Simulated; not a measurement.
## V_Sr in SrCl2 (Fm-3m), charge 0

One charge state (0) of a vacancy in SrCl2 (Fm-3m), run in a cell of 54 host atoms with 1 Sr taken out.

Program: an electronic-structure code. Level of theory: plane-wave PAW DFT, PBEsol; relaxation and single points of a defect supercell. Results are calculated unless marked as measured.

### 1. The structure

The cell holds 53 atoms: 17 Sr and 36 Cl. Its edges and angles: a = 9.769 Å, b = 14.653 Å, c = 14.653 Å, α = 60.0°, β = 60.0°, γ = 60.0°. It derives from SrCl2 (space group Fm-3m). Nearest the centre at fractional (0.500, 0.333, 0.667): Cl8 at 2.99 Å, Cl5 at 2.99 Å, Cl42 at 2.99 Å, Cl32 at 2.99 Å, Cl18 at 2.99 Å, Cl14 at 2.99 Å, Cl36 at 2.99 Å, Cl44 at 2.99 Å.

As a file:

```xyz
53
Lattice="0.0000 6.9077 6.9077 10.3615 0.0000 10.3615 10.3615 10.3615 0.0000" Properties=species:S:1:pos:R:3 pbc="T T T"
Sr    0.0000    0.0000    0.0000
Cl    5.1807    5.1807    5.1807
Cl    1.7269    1.7269    1.7269
Sr    3.4538    3.4538    0.0000
Cl    8.6346    8.6346    5.1807
Cl    5.1807    5.1807    1.7269
Sr    6.9077    6.9077    0.0000
Cl   12.0884   12.0884    5.1807
Cl    8.6346    8.6346    1.7269
Sr    3.4538    0.0000    3.4538
Cl    8.6346    5.1807    8.6346
Cl    5.1807    1.7269    5.1807
Sr    6.9077    3.4538    3.4538
Cl   12.0884    8.6346    8.6346
Cl    8.6346    5.1807    5.1807
Sr   10.3615    6.9077    3.4538
Cl   15.5422   12.0884    8.6346
Cl   12.0884    8.6346    5.1807
Sr    6.9077    0.0000    6.9077
Cl   12.0884    5.1807   12.0884
Cl    8.6346    1.7269    8.6346
Sr   10.3615    3.4538    6.9077
Cl   15.5422    8.6346   12.0884
Cl   12.0884    5.1807    8.6346
Sr   13.8153    6.9077    6.9077
Cl   18.9961   12.0884   12.0884
Cl   15.5422    8.6346    8.6346
Sr    0.0000    3.4538    3.4538
Cl    5.1807    8.6346    8.6346
Cl    1.7269    5.1807    5.1807
Sr    3.4538    6.9077    3.4538
Cl    8.6346   12.0884    8.6346
Cl    5.1807    8.6346    5.1807
Sr    6.9077   10.3615    3.4538
Cl   12.0884   15.5422    8.6346
Cl    8.6346   12.0884    5.1807
Sr    3.4538    3.4538    6.9077
Cl    8.6346    8.6346   12.0884
Cl    5.1807    5.1807    8.6346
Sr    6.9077    6.9077    6.9077
Cl   12.0884   12.0884   12.0884
Cl    8.6346    8.6346    8.6346
Cl   15.5422   15.5422   12.0884
Cl   12.0884   12.0884    8.6346
Sr    6.9077    3.4538   10.3615
Cl   12.0884    8.6346   15.5422
Cl    8.6346    5.1807   12.0884
Sr   10.3615    6.9077   10.3615
Cl   15.5422   12.0884   15.5422
Cl   12.0884    8.6346   12.0884
Sr   13.8153   10.3615   10.3615
Cl   18.9961   15.5422   15.5422
Cl   15.5422   12.0884   12.0884
```

Known beforehand: the electronic dielectric constant, 3.02, and the static one, 7.80, from a response run on this crystal (DFPT, PBEsol) at that run's own cell.

The cell's shortest repeat is 9.8 Å.

### 2. Relaxing the atoms, PBEsol

Each atom starts 0.05 Å or so off its site in a random direction: a symmetric start keeps its symmetry, and would miss off-centre moves and Jahn–Teller distortions. Forces are taken at one point at (¼, ¼, ¼).

Contents of q0.relax/input.yaml:

```yaml
crystal:
  lattice:
    - [0.0, 3.45382961, 3.45382961]
    - [3.45382961, 0.0, 3.45382961]
    - [3.45382961, 3.45382961, 0.0]
  atoms:
    - { symbol: Sr, position: [0.0, 0.0, 0.0] }
    - { symbol: Cl, position: [0.75, 0.75, 0.75] }
    - { symbol: Cl, position: [0.25, 0.25, 0.25] }
  supercell: [2, 3, 3]
  defects: [{ vacancy: 42 }]
basis:
  ecutwfc: 420
  xc_grid: 2
hamiltonian:
  xc: pbesol
kpoints:
  mp_grid: { grid: [1, 1, 1], shift: [0.25, 0.25, 0.25] }
scf:
  occupations: { method: fixed }
  max_iter: 100
output:
  forces: true
  charged_corrections: { epsilon: 3.02, static_epsilon: 7.8 }
relax:
  f_tol: 0.02
  max_steps: 80
  random_displacement: { amplitude: 0.05, seed: 9477 }
checkpoint:
  write: "../q0.relax.run"
  compress: false
  write_wavefunctions: true
  write_every: 100000
```

On the command line:

```
$ dft run input.yaml --threads 4 --pin off --max-ram 14131MiB --backend cpu --events-out ev --progress --plain --runs-dir out
```

Numbers of over 12 decimals in the logs are rounded to 6 here.

Output:

```text
[... repeated set-up lines and file paths are left out, and long positions are rounded to six places ...]
Engine: dft, aarch64-unknown-linux-gnu
Pseudopotentials: kind: paw
Pseudopotential: Sr, paw, valence charge 10, recommended cutoff 420 eV (normal), Sr.paw
Pseudopotential: Cl, paw, valence charge 7, recommended cutoff 420 eV (normal), Cl.paw
Functional definition: PBEsol
  exchange = pbesol_x
  correlation = pbesol_c
Crystal: 53 atoms, lattice volume = 1483.219 Å³
Basis set: ecut = 420 eV, 29085 PW (Γ), exchange–correlation on 144×200×200 points (8 copies of the dense FFT grid, shifted against one another)
Bands: 264, of which v1, the nominal top of the filled ones, is band 211 counted from 1 (210 counted from 0)
Symmetry: 1 space group operations
k-points: 1
Non-local potential: Sr, projectors of the file, l = 0: 3, l = 1: 2, l = 2: 2
Non-local potential: Cl, projectors of the file, l = 0: 2, l = 1: 2, l = 2: 2
PAW form: soft (Blöchl's): semilocal exchange-correlation on the pseudo side does not see the compensation charge
PAW frozen core: Sr, regenerated for the run's functional, and the local potential with it (the file was generated under x = pbe(κ = 0.804, μ = 0.219515), c = pbe(β = 0.066725))
PAW frozen core: Cl, regenerated for the run's functional, and the local potential with it (the file was generated under x = pbe(κ = 0.804, μ = 0.219515), c = pbe(β = 0.066725))
PAW one-centre angular grid: Sr, 110 points (default); XC on 64 Gauss nodes
PAW one-centre angular grid: Cl, 110 points (default); XC on 64 Gauss nodes
Initial density: superposition of atomic densities (neutral atoms: chi_scale 0, normalization atom), corrected by the library's trained network
Initial wavefunctions: pseudopotential atomic-orbital guess
Functional: x = pbesol(κ = 0.804, μ = 0.123457), c = pbesol(β = 0.046)
SCF iter   1: F=—  HF=-97682.987072 eV  |F-HF|=—  |Δ(HF+E_count)|=         —  Δρ=9.42e-3  dr2=4.38e0  ethr=1.77e-3  ⟨swp⟩=6.0  Hψ=1050  notcnv=0  defer=51
preconditioner: auto → Resta (q_TF=auto, 2.213 Å⁻¹)  ε∞=2.8  [insulator: Δε(μ)=0.140 eV  Ē_g=13.967 eV  n_scr=280 (ndim 8)  ℏωp=19.0 eV  f_vac=0.096  ε∞_Penn≈2.8]
SCF iter   2: F=—  HF=-97682.676706 eV  |F-HF|=—  |Δ(HF+E_count)|=   3.10e-1  Δρ=1.18e-2  dr2=5.90e0  ethr=1.04e-3  ⟨swp⟩=3.0  Hψ=435  notcnv=0  defer=51
SCF iter   3: F=—  HF=-97682.339604 eV  |F-HF|=—  |Δ(HF+E_count)|=   3.37e-1  Δρ=8.76e-3  dr2=3.07e0  ethr=1.04e-3  ⟨swp⟩=2.0  Hψ=300  notcnv=0  defer=51
SCF iter   4: F=—  HF=-97682.324138 eV  |F-HF|=—  |Δ(HF+E_count)|=   1.55e-2  Δρ=9.86e-3  dr2=3.81e0  ethr=7.28e-4  ⟨swp⟩=2.0  Hψ=221  notcnv=0  defer=51
SCF iter   5: F=—  HF=-97682.155862 eV  |F-HF|=—  |Δ(HF+E_count)|=   1.68e-1  Δρ=7.94e-3  dr2=2.62e0  ethr=7.28e-4  ⟨swp⟩=1.0  Hψ=219  notcnv=0  defer=51
SCF iter   6: F=—  HF=-97682.099672 eV  |F-HF|=—  |Δ(HF+E_count)|=   5.62e-2  Δρ=6.30e-3  dr2=1.66e0  ethr=6.22e-4  ⟨swp⟩=1.0  Hψ=282  notcnv=0  defer=51
SCF iter   7: F=—  HF=-97682.052230 eV  |F-HF|=—  |Δ(HF+E_count)|=   4.74e-2  Δρ=2.26e-3  dr2=1.44e-1  ethr=3.94e-4  ⟨swp⟩=1.0  Hψ=219  notcnv=0  defer=50
SCF iter   8: F=—  HF=-97682.041864 eV  |F-HF|=—  |Δ(HF+E_count)|=   1.04e-2  Δρ=1.73e-3  dr2=9.66e-2  ethr=3.41e-5  ⟨swp⟩=5.0  Hψ=227  notcnv=0  defer=51
SCF iter   9: F=—  HF=-97682.038772 eV  |F-HF|=—  |Δ(HF+E_count)|=   3.09e-3  Δρ=1.39e-3  dr2=6.35e-2  ethr=2.29e-5  ⟨swp⟩=2.0  Hψ=230  notcnv=0  defer=51
SCF iter  10: F=—  HF=-97682.036042 eV  |F-HF|=—  |Δ(HF+E_count)|=   2.73e-3  Δρ=8.47e-4  dr2=2.76e-2  ethr=1.51e-5  ⟨swp⟩=2.0  Hψ=228  notcnv=0  defer=51
SCF iter  11: F=—  HF=-97682.036186 eV  |F-HF|=—  |Δ(HF+E_count)|=   1.44e-4  Δρ=6.62e-4  dr2=1.86e-2  ethr=6.53e-6  ⟨swp⟩=2.0  Hψ=220  notcnv=0  defer=51
SCF iter  12: F=—  HF=-97682.035802 eV  |F-HF|=—  |Δ(HF+E_count)|=   3.84e-4  Δρ=2.79e-4  dr2=2.24e-3  ethr=4.41e-6  ⟨swp⟩=1.0  Hψ=219  notcnv=0  defer=51
SCF iter  13: F=—  HF=-97682.036380 eV  |F-HF|=—  |Δ(HF+E_count)|=   5.77e-4  Δρ=1.51e-4  dr2=7.29e-4  ethr=5.31e-7  ⟨swp⟩=2.0  Hψ=277  notcnv=0  defer=51
SCF iter  14: F=—  HF=-97682.036514 eV  |F-HF|=—  |Δ(HF+E_count)|=   1.35e-4  Δρ=1.53e-4  dr2=9.68e-4  ethr=1.73e-7  ⟨swp⟩=2.0  Hψ=229  notcnv=0  defer=51
SCF iter  15: F=—  HF=-97682.036525 eV  |F-HF|=—  |Δ(HF+E_count)|=   1.11e-5  Δρ=6.74e-5  dr2=1.85e-4  ethr=1.73e-7  ⟨swp⟩=1.0  Hψ=219  notcnv=0  defer=51
SCF iter  16: F=—  HF=-97682.036538 eV  |F-HF|=—  |Δ(HF+E_count)|=   1.25e-5  Δρ=4.68e-5  dr2=8.78e-5  ethr=4.38e-8  ⟨swp⟩=1.0  Hψ=219  notcnv=0  defer=51
SCF iter  17: F=-97682.036558 eV  HF=-97682.036550 eV  |F-HF|=7.58e-6  |Δ(HF+E_count)|=   1.21e-5  Δρ=1.74e-5  dr2=8.27e-6  ethr=2.37e-9  ⟨swp⟩=3.0  Hψ=804  notcnv=0
SCF 1 converged in 17 iterations: F = -97682.036558 eV  dr2 = 8.27e-6
  greatest PAW one-centre occupation: 0.986 electrons in one spin orbital (limit 2), on the Sr atom at site 6 (counted from 0), in its partial waves of l = 0
relax step   1: F+E_penalty+E_count = -97682.03655759 eV  Δ(F+E_penalty+E_count) = +0.000e0 eV  max|allowed force component| = 4.054e-1 eV/Å  Δτ_max = 0.0000 Å  (17 SCF iters, dr2 threshold 1.00e-5 eV, accepted)
[... the SCF cycles and remarks between the steps are left out from here to the last step ...]
relax step   2: F+E_penalty+E_count = -97682.32132327 eV  Δ(F+E_penalty+E_count) = -2.848e-1 eV  max|allowed force component| = 1.041e-1 eV/Å  Δτ_max = 0.1074 Å  (12 SCF iters, dr2 threshold 1.03e-5 eV, accepted)
relax step   3: F+E_penalty+E_count = -97682.34940896 eV  Δ(F+E_penalty+E_count) = -2.809e-2 eV  max|allowed force component| = 2.178e-2 eV/Å  Δτ_max = 0.0420 Å  (13 SCF iters, dr2 threshold 6.78e-7 eV, accepted)
SCF iter   1: F=—  HF=-97682.352063 eV  |F-HF|=—  |Δ(HF+E_count)|=         —  Δρ=6.32e-4  dr2=1.71e-2  ethr=1.20e-5  ⟨swp⟩=5.0  Hψ=534  notcnv=0  defer=51
SCF iter   2: F=—  HF=-97682.360272 eV  |F-HF|=—  |Δ(HF+E_count)|=   8.21e-3  Δρ=2.08e-3  dr2=2.17e-1  ethr=4.05e-6  ⟨swp⟩=2.0  Hψ=398  notcnv=0  defer=51  recentre
SCF iter   3: F=—  HF=-97682.351206 eV  |F-HF|=—  |Δ(HF+E_count)|=   9.07e-3  Δρ=4.18e-4  dr2=7.06e-3  ethr=4.05e-6  ⟨swp⟩=2.0  Hψ=330  notcnv=0  defer=51
SCF iter   4: F=—  HF=-97682.350687 eV  |F-HF|=—  |Δ(HF+E_count)|=   5.19e-4  Δρ=2.27e-4  dr2=1.34e-3  ethr=1.67e-6  ⟨swp⟩=1.0  Hψ=219  notcnv=0  defer=51
SCF iter   5: F=—  HF=-97682.350406 eV  |F-HF|=—  |Δ(HF+E_count)|=   2.82e-4  Δρ=1.03e-4  dr2=3.01e-4  ethr=3.18e-7  ⟨swp⟩=3.0  Hψ=410  notcnv=0  defer=51
SCF iter   6: F=—  HF=-97682.350477 eV  |F-HF|=—  |Δ(HF+E_count)|=   7.17e-5  Δρ=5.42e-5  dr2=3.88e-5  ethr=7.14e-8  ⟨swp⟩=1.0  Hψ=219  notcnv=0  defer=48
SCF iter   7: F=—  HF=-97682.350785 eV  |F-HF|=—  |Δ(HF+E_count)|=   3.08e-4  Δρ=4.02e-5  dr2=3.87e-5  ethr=9.19e-9  ⟨swp⟩=3.0  Hψ=444  notcnv=0  defer=47
SCF iter   8: F=—  HF=-97682.350785 eV  |F-HF|=—  |Δ(HF+E_count)|=   2.75e-7  Δρ=1.41e-5  dr2=6.98e-6  ethr=9.18e-9  ⟨swp⟩=1.0  Hψ=219  notcnv=0  defer=47
SCF iter   9: F=—  HF=-97682.350786 eV  |F-HF|=—  |Δ(HF+E_count)|=   3.94e-7  Δρ=6.18e-6  dr2=6.30e-7  ethr=1.65e-9  ⟨swp⟩=2.0  Hψ=222  notcnv=0  defer=47
SCF iter  10: F=—  HF=-97682.350786 eV  |F-HF|=—  |Δ(HF+E_count)|=   3.07e-7  Δρ=3.76e-6  dr2=3.10e-7  ethr=1.49e-10  ⟨swp⟩=2.0  Hψ=333  notcnv=0  defer=47
SCF iter  11: F=—  HF=-97682.350786 eV  |F-HF|=—  |Δ(HF+E_count)|=   1.90e-7  Δρ=2.81e-6  dr2=2.39e-7  ethr=7.34e-11  ⟨swp⟩=2.0  Hψ=333  notcnv=0  defer=47
SCF iter  12: F=—  HF=-97682.350786 eV  |F-HF|=—  |Δ(HF+E_count)|=   6.71e-8  Δρ=1.55e-6  dr2=1.04e-7  ethr=5.67e-11  ⟨swp⟩=2.0  Hψ=321  notcnv=0  defer=47
SCF iter  13: F=-97682.350786 eV  HF=-97682.350786 eV  |F-HF|=1.40e-8  |Δ(HF+E_count)|=   2.55e-9  Δρ=9.41e-7  dr2=3.45e-8  ethr=2.37e-11  ⟨swp⟩=3.0  Hψ=658  notcnv=0
SCF 4 converged in 13 iterations: F = -97682.350786 eV  dr2 = 3.45e-8
relax step   4: F+E_penalty+E_count = -97682.35078610 eV  Δ(F+E_penalty+E_count) = -1.377e-3 eV  max|allowed force component| = 7.555e-3 eV/Å  Δτ_max = 0.0119 Å  (13 SCF iters, accepted)
NSCF: frozen V_eff on 1 k-points
the band table was solved once a step of the walk had ended and its energy, with any forces and stress, was formed, with the checks that follow a solve (1368 applications of the Hamiltonian). They found nothing against the state; [...]
SCF converged after 13 iterations
Free energy (F): -97682.350786 eV
Harris-Foulkes:  -97682.350786 eV  (|F-HF|=1.40e-8)
Internal energy: -97682.350786 eV  (E = F + TS)
E sigma→0 (E₀):  -97682.350786 eV
Fermi energy:    2.899000 eV
--- Per-component energies (eV) ---
  E_band       = -2570.444130
  E_kinetic    = 9970.329381
  E_local      = -21062.595711  (includes V_loc(G=0)·N_el)
  E_nonlocal   = 4498.144258
  E_hartree    = 5884.156242
  E_xc         = -6746.284597
  E_vxc        = -7132.269571  (∫ρ·V_xc dr)
  E_paw        = -68062.235042  (= ΣΔE_a)
  E_vpaw       = -612.369260  (= ΣTr[D̂ρ^β])
  E_aug_tail   = 0.003376  (compensation charges beyond the density's cutoff)
  E_ewald      = -22168.976155
  E_core_change = 5.107462  (= ΣΔE_core)
  E_smearing   = -0.000000  (= −TS)
  E_closure    = 0.000000  (closes the sum)
  Σ components = -97682.350786   (vs F -97682.350786, Δ=0.00e0)
--- Forces (eV/Å), atoms counted from 1 ---
  atom   1  Sr    -0.00553638     0.00755517    -0.00196459
  atom   2  Cl     0.00102551     0.00126981     0.00031020
  [... 2 atoms left out ...]
  atom   5  Cl    -0.00034386    -0.00127143     0.00023442
  [... 2 atoms left out ...]
  atom   8  Cl     0.00145081    -0.00223141     0.00191437
  [... 5 atoms left out ...]
  atom  14  Cl     0.00176511     0.00116934    -0.00083559
  [... 3 atoms left out ...]
  atom  18  Cl    -0.00273850     0.00022626    -0.00025874
  [... 13 atoms left out ...]
  atom  32  Cl    -0.00135061    -0.00142311     0.00132612
  [... 3 atoms left out ...]
  atom  36  Cl    -0.00201564     0.00075597    -0.00007994
  [... 5 atoms left out ...]
  atom  42  Cl    -0.00339201     0.00014799     0.00110290
  [... 1 atom left out ...]
  atom  44  Cl    -0.00254331     0.00138928    -0.00120905
  [... 3 atoms left out ...]
  atom  48  Sr    -0.00560190    -0.00196166     0.00023988
  [... 2 atoms left out ...]
  atom  51  Sr    -0.00134605     0.00187145    -0.00083941
  [... 2 atoms left out ...]
  max |Σ_I F_I| component: 6.84e-5 eV/Å
--- Band table (eV) ---
  k-point 0: bands = ["-29.7376", "-29.7336", "-29.7279", "-29.7269", [... 256 left out ...] "10.3498", "10.3511", "10.4218", "10.4563"]
--- Relaxed structure (4 steps of the walk, 4 accepted, 0 SCFs on fresh bases) ---
  F+E_penalty+E_count = -97682.35078610 eV   max|allowed force component| = 7.555e-3 eV/Å
  atoms:
    - { symbol: Sr, position: [-0.000355, -0.000368, 0.000585] }
    - { symbol: Cl, position: [0.374073, 0.249981, 0.250667] }
    [... 2 atoms left out ...]
    - { symbol: Cl, position: [0.370332, 0.247410, 0.580907] }
    [... 2 atoms left out ...]
    - { symbol: Cl, position: [0.371278, 0.248121, 0.923467] }
    [... 5 atoms left out ...]
    - { symbol: Cl, position: [0.371266, 0.589984, 0.581673] }
    [... 3 atoms left out ...]
    - { symbol: Cl, position: [0.114160, 0.418920, 0.752382] }
    [... 13 atoms left out ...]
    - { symbol: Cl, position: [0.885398, 0.247751, 0.581354] }
    [... 3 atoms left out ...]
    - { symbol: Cl, position: [0.628420, 0.076748, 0.751841] }
    [... 5 atoms left out ...]
    - { symbol: Cl, position: [0.628299, 0.418463, 0.410312] }
    [... 1 atom left out ...]
    - { symbol: Cl, position: [0.629398, 0.419310, 0.752735] }
    [... 3 atoms left out ...]
    - { symbol: Sr, position: [0.499812, 0.663660, 0.336654] }
    [... 2 atoms left out ...]
    - { symbol: Sr, position: [0.498275, 0.664849, 0.667578] }
    [... 2 atoms left out ...]
```

It took 81 s on 4 threads of Arm Neoverse V2, shared host; peak memory 2.3 GiB; 5.2 min of CPU time.

The steps of the relaxation:

| step | energy less that of the first step (eV) | largest force component (eV/Å) |
| --- | --- | --- |
| 1 | 0.0000 | 0.4054 |
| 2 | -0.2848 | 0.1041 |
| 3 | -0.3129 | 0.0218 |
| 4 | -0.3142 | 0.0076 |

The atoms that moved most (Å, from the sites as typed, ahead of the random displacement):

| atom | dx | dy | dz | length |
| --- | --- | --- | --- | --- |
| Cl44 | 0.055 | 0.058 | 0.059 | 0.099 |
| Cl5 | -0.053 | -0.058 | -0.058 | 0.098 |
| Cl18 | 0.047 | -0.050 | -0.051 | 0.085 |
| Cl32 | -0.045 | 0.051 | 0.049 | 0.084 |
| Cl8 | 0.050 | 0.045 | -0.044 | 0.080 |
| Cl14 | 0.050 | -0.043 | 0.044 | 0.080 |
| Cl36 | -0.050 | 0.042 | -0.044 | 0.079 |
| Cl42 | -0.048 | -0.043 | 0.042 | 0.078 |

The largest force component ends at 0.0076 eV/Å, within the tolerance of 0.02 eV/Å. The energy fell by 0.31 eV, counted from the randomly displaced start.

The atoms nearest to the centre after the run:

| atom | distance (Å) |
| --- | --- |
| Cl42 | 3.067 |
| Cl36 | 3.070 |
| Cl14 | 3.071 |
| Cl8 | 3.072 |
| Cl32 | 3.074 |
| Cl18 | 3.078 |
| Cl5 | 3.088 |
| Cl44 | 3.091 |

(Part 1 of 2 ends here.)

[Logs are printed without paths, hosts, clocks, repeated set-up lines and the standing remarks that a program may print on its own settings, such as how far it seeks lower states.]

[Hosts, paths, dates, database ids (printed as entryN), source tags and the programs' standing remarks are cut or masked in the printed files.]

[A defect's name tells the site on which it was built; relaxed atoms can leave that site.]

[For some hosts the program warned that the k-mesh of the response run may be too coarse for force constants and the static dielectric constant; such warnings are not shown here.]
